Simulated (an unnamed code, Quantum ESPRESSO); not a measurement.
# KMgF3 (Pm-3m): faulty phonon inputs, part 2 of 2

What do faulty inputs do to a phonon run on KMgF3 (Pm-3m)?

Quantum ESPRESSO 7.5; DFT LDA, scalar-relativistic, plane waves, JTH PAW pseudopotentials.

So far. Step 2 (Self-consistent run for the response): The cell stands at 0.16 GPa, close enough for phonons.

**3. Linear response at Γ (continued)**

Optical modes; normalised displacements of the dynamical-matrix file. Modes at Γ, with each element's share of the kinetic energy:

| mode | frequency (cm⁻¹) | symmetry | K % | Mg % | F % |
| --- | --- | --- | --- | --- | --- |
| 1 | 159.9 | T1u | 67 | 6 | 27 |
| 2 | 159.9 | T1u | 67 | 6 | 27 |
| 3 | 159.9 | T1u | 67 | 6 | 27 |
| 4 | 186.3 | T2u | 0 | 0 | 100 |
| 5 | 186.3 | T2u | 0 | 0 | 100 |
| 6 | 186.3 | T2u | 0 | 0 | 100 |
| 7 | 284.8 | T1u | 1 | 40 | 59 |
| 8 | 284.8 | T1u | 1 | 40 | 59 |
| 9 | 284.8 | T1u | 1 | 40 | 59 |
| 10 | 528.2 | T1u | 0 | 34 | 66 |
| 11 | 528.2 | T1u | 0 | 34 | 66 |
| 12 | 528.2 | T1u | 0 | 34 | 66 |

Displacements in mode 1 (159.9 cm⁻¹), the largest set to 1:
```
K1   1.00 -0.32  0.00
Mg2 -0.37  0.12  0.00
F3  -0.45  0.18  0.00
F4  -0.57  0.14  0.00
F5  -0.57  0.18  0.00
```

Displacements in mode 12 (528.2 cm⁻¹), the largest set to 1:
```
K1   0.00  0.00  0.01
Mg2  0.00  0.00 -0.64
F3   0.00  0.00 -0.10
F4   0.00  0.00 -0.10
F5   0.00  0.00  1.00
```

Born charge (rows field, columns displacement), before the sum rule (e), principal values of the symmetric part by kind of site:

| atom | atoms with these values | low | middle | high | mean |
| --- | --- | --- | --- | --- | --- |
| K1 | 1 | 1.19 | 1.19 | 1.19 | 1.19 |
| Mg2 | 1 | 1.97 | 1.97 | 1.97 | 1.97 |
| F3 | 3 | -1.23 | -0.97 | -0.97 | -1.06 |

In full for Mg2:

```
1.97 0.00 0.00
0.00 1.97 0.00
0.00 0.00 1.97
```

High-frequency dielectric tensor:

```
2.15 0.00 0.00
0.00 2.15 0.00
0.00 0.00 2.15
```

The acoustic modes at Γ come out as far as 2.0 cm⁻¹ from zero, where they should vanish, a small numerical error; the Born charges miss their sum rule by 0.0083 e, which is good.

**4. Zone-centre response: a prefix that no ground state has**

A fault is put into the input on purpose.

It starts from a fresh copy of the ground state of step 2.

Contents of ph.in:

```
phonons
 &inputph
    prefix='y',
    outdir='./tmp',
    fildyn='b.dyn',
    tr2_ph=1.0d-18,
    epsil=.true.,
 /
0.000000000 0.000000000 0.000000000
```

Launch:

```sh
> OMP_NUM_THREADS=1 mpirun -n 4 ph.x -nk 4 -in ph.in > ph.out
```

The program printed:

```text
[banner, memory and clock lines left out]
Program PHONON v.7.5

     ./tmp/y.save/
     Message from routine qexsd_readschema :
     xml data file ./tmp/y.save/data-file-schema.xml not found

 %%%%%%%%%%%%%%%%%%%%%%%%%%%%%%%%%%%%%%%%%%%%%%%%%%%%%%%%%%%%%%%%%%%%%%%%%%%%%%
     Error in routine read_xml_file (1):
     fatal error reading xml file
 %%%%%%%%%%%%%%%%%%%%%%%%%%%%%%%%%%%%%%%%%%%%%%%%%%%%%%%%%%%%%%%%%%%%%%%%%%%%%%

     stopping ...
[abort message of the MPI launcher left out]
[abort message of the MPI launcher left out]

```

The program refused the input: “Error in routine read_xml_file (1): fatal error reading xml file”.

The fault: a prefix that no ground state has.

prefix and outdir have to be those of the pw.x run.

**5. Linear response at Γ: alpha_mix out of range**

A fault is put into the input on purpose.

It starts from a fresh copy of the ground state of step 2.

Contents of ph.in:

```
phonons
 &inputph
    prefix='x',
    outdir='./tmp',
    fildyn='b.dyn',
    tr2_ph=1.0d-18,
    epsil=.true.,
    alpha_mix(1)=1.5,
 /
0.000000000 0.000000000 0.000000000
```

The program printed:

```text
[banner, memory and clock lines left out]
Program PHONON v.7.5

 %%%%%%%%%%%%%%%%%%%%%%%%%%%%%%%%%%%%%%%%%%%%%%%%%%%%%%%%%%%%%%%%%%%%%%%%%%%%%%
     Error in routine phq_readin (1):
      Wrong alpha_mix
 %%%%%%%%%%%%%%%%%%%%%%%%%%%%%%%%%%%%%%%%%%%%%%%%%%%%%%%%%%%%%%%%%%%%%%%%%%%%%%

     stopping ...
[abort message of the MPI launcher left out]
[abort message of the MPI launcher left out]

```

The program refused the input: “Error in routine phq_readin (1)”.

The fault: alpha_mix out of range.

The mixing factor has to lie between 0 and 1.

**6. Outcome**

```json
{
  "A prefix that no ground state has (ph.x)": "refused: Error in routine read_xml_file (1): fatal error reading xml file",
  "Alpha_mix out of range (ph.x)": "refused: Error in routine phq_readin (1)"
}
```

What this shows: An error message ends the chain for a prefix that no ground state has and alpha_mix out of range.

[Host names and launcher messages were left out of these logs when they were recorded.]

[Logs are printed without paths, hosts, clocks, repeated set-up lines and the standing remarks that a program may print on its own settings, such as how far it seeks lower states.]

[Hosts, paths, dates, database ids (printed as entryN), source tags and the programs' standing remarks are cut or masked in the printed files.]
